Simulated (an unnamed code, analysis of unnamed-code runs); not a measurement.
# K2PdCl4 (P4/mmm), nudged elastic band: K_i hop between interstitial places (q = +1), part 2 of 3

Aim: the barrier of one jump in K2PdCl4 (P4/mmm) at charge +1: K_i hop between interstitial places. The model is a cell of 42 host atoms with 1 K put in; K is the atom that moves.

unnamed code; plane-wave PAW DFT, PBEsol; nudged elastic band between two relaxed defect structures at fixed charge in a uniform background.

So far: Set-up; Relaxation of the start point, charge +1.

## (3) Relaxation of the end point, charge +1

Level of this step: plane-wave PAW DFT, PBEsol; relaxation of all atoms of a defect supercell at fixed charge in a uniform background (unnamed code).

The end point is relaxed in the same cell and settings, so that the two energies compare.

Input file qp1.end/input.yaml:

```yaml
crystal:
  lattice:
    - [6.99361511, 6.99361511, 0.0]
    - [-6.99361511, 6.99361511, 0.0]
    - [0.0, 0.0, 12.26437635]
  atoms:
    - { symbol: K, position: [0.25, 0.75, 0.16666667] }
    - { symbol: K, position: [0.75, 0.25, 0.16666667] }
    - { symbol: K, position: [0.25, 0.25, 0.16666667] }
[... 1 atom line left out ...]
    - { symbol: Pd, position: [0.0, 0.0, 0.0] }
[... 1 atom line left out ...]
    - { symbol: Cl, position: [0.0, 0.76809166, 0.0] }
[... 1 atom line left out ...]
    - { symbol: Cl, position: [0.23190834, 0.0, 0.0] }
[... 3 atom lines left out ...]
    - { symbol: Cl, position: [0.0, 0.23190834, 0.0] }
[... 5 atom lines left out ...]
    - { symbol: Pd, position: [0.0, 0.0, 0.33333333] }
[... 1 atom line left out ...]
    - { symbol: Cl, position: [0.0, 0.76809166, 0.33333333] }
[... 1 atom line left out ...]
    - { symbol: Cl, position: [0.23190834, 0.0, 0.33333333] }
[... 2 atom lines left out ...]
    - { symbol: Cl, position: [0.76809166, 0.0, 0.33333333] }
    - { symbol: Cl, position: [0.0, 0.23190834, 0.33333333] }
[... 15 atom lines left out ...]
    - { symbol: K, position: [0.0497, -0.1161, 0.1667] }
total_charge: 1
basis:
  ecutwfc: 420
  xc_grid: 2
hamiltonian:
  xc: pbesol
kpoints:
  mp_grid: { grid: [1, 1, 1] }
scf:
  occupations: { method: fixed }
  max_iter: 100
output:
  forces: true
relax:
  f_tol: 0.02
  max_steps: 70
  random_displacement: { amplitude: 0.03, seed: 2931 }
```

On the command line:

```
$ dft run input.yaml --threads 4 --pin off --max-ram 7536MiB --backend cpu --events-out ev --progress --plain --runs-dir out
```

Numbers of over 12 decimals in the logs are rounded to 6 here.

The log of the run:

```text
[...]
Crystal: 43 atoms, lattice volume = 1199.717 Å³
Basis set: ecut = 420 eV, 23469 PW (Γ), exchange–correlation on 144×144×180 points (8 copies of the dense FFT grid, shifted against one another)
Bands: 239, of which v1, the nominal top of the filled ones, is band 196 counted from 1 (195 counted from 0)
Symmetry: 1 space group operations
k-points: 1
[...]
SCF iter   1: F=—  HF=-86667.108234 eV  |F-HF|=—  |Δ(HF+E_count)|=         —  Δρ=7.05e-3  dr2=1.28e0  ethr=1.77e-3  ⟨swp⟩=4.0  Hψ=789  notcnv=0  defer=37
[...]
SCF iter   8: F=-86666.831645 eV  HF=-86666.831644 eV  |F-HF|=1.05e-6  |Δ(HF+E_count)|=   5.44e-6  Δρ=1.01e-5  dr2=2.37e-6  ethr=2.55e-9  ⟨swp⟩=4.0  Hψ=725  notcnv=0
SCF 1 converged in 8 iterations: F = -86666.831645 eV  dr2 = 2.37e-6
[...]
atom  43  K      0.00030521    -0.00859218     0.00372709
  max |Σ_I F_I| component: 2.09e-5 eV/Å
--- Relaxed structure (13 steps of the walk, 13 accepted, 0 SCFs on fresh bases) ---
  F+E_penalty+E_count = -86670.07971062 eV   max|allowed force component| = 1.428e-2 eV/Å
  atoms:
    - { symbol: K, position: [0.346727, 0.648502, 0.166857] }
    - { symbol: K, position: [0.745602, 0.252748, 0.166749] }
    - { symbol: K, position: [0.246129, 0.253926, 0.166727] }
    [... 1 atom left out ...]
    - { symbol: Pd, position: [-0.009983, 0.009132, -0.020950] }
    [... 1 atom left out ...]
    - { symbol: Cl, position: [-0.010762, 0.775323, -0.023643] }
    [... 1 atom left out ...]
    - { symbol: Cl, position: [0.223552, 0.012613, -0.024800] }
    [... 9 atoms left out ...]
    - { symbol: Pd, position: [-0.009961, 0.008987, 0.354378] }
    [... 1 atom left out ...]
    - { symbol: Cl, position: [-0.010917, 0.775195, 0.356918] }
    [... 1 atom left out ...]
    - { symbol: Cl, position: [0.223576, 0.012358, 0.358298] }
    [... 3 atoms left out ...]
    - { symbol: Cl, position: [-0.007628, 0.238513, 0.337238] }
    [... 15 atoms left out ...]
    - { symbol: K, position: [0.136261, -0.132840, 0.166624] }
[key lines of the parts left out:]
SCF converged after 7 iterations
Free energy (F): -86670.079711 eV
Fermi energy:    3.102506 eV
```

Wall time 59 s (4 threads of Arm Neoverse V2, shared host); peak memory 1.2 GiB.

The steps of the relaxation:

```csv
step,energy less that of the first step (eV),largest force component (eV/Å)
1,0.0000,3.1894
2,-1.9068,1.5841
3,-2.8596,0.6818
4,-3.1841,0.2117
5,-3.2193,0.0473
6,-3.2323,0.0356
7,-3.2377,0.0370
8,-3.2409,0.0399
9,-3.2435,0.0272
10,-3.2451,0.0179
11,-3.2466,0.0158
12,-3.2475,0.0144
13,-3.2481,0.0143
```

The atoms that moved most (Å, from the sites as typed, ahead of the random displacement, the mean shift of all atoms taken out):

```
atom      dx      dy      dz  length
  K1   1.387  -0.035   0.001   1.387
 K43   0.723   0.486  -0.002   0.871
 Cl9  -0.146   0.028  -0.305   0.340
Cl23  -0.144   0.026   0.305   0.338
 Cl7  -0.125  -0.027  -0.291   0.318
Cl21  -0.126  -0.029   0.288   0.316
 Pd5  -0.133  -0.008  -0.258   0.291
Pd19  -0.132  -0.009   0.257   0.289
```

Neighbours of K43 at the end:

```
atom  distance (Å)
 Cl9         2.886
Cl23         2.887
 Cl7         2.896
Cl21         2.897
  K1         3.002
 Pd5         3.059
Pd19         3.060
  K3         3.977
```

Numbers from this step:

| Property | Result |
| --- | --- |
| free energy | -86670.0797 eV |
| largest move from the ideal geometry of this structure, a common shift of the far atoms taken out | 1.424 Å |

The relaxation gained 3.248 eV and ended with a largest force component of 0.014 eV/Å. The end lies within 1 meV of the start.

(Part 2 of 3 ends here.)

[Logs are printed without paths, hosts, clocks, repeated set-up lines and the standing remarks that a program may print on its own settings, such as how far it seeks lower states.]

[Hosts, paths, dates, database ids (printed as entryN), source tags and the programs' standing remarks are cut or masked in the printed files.]
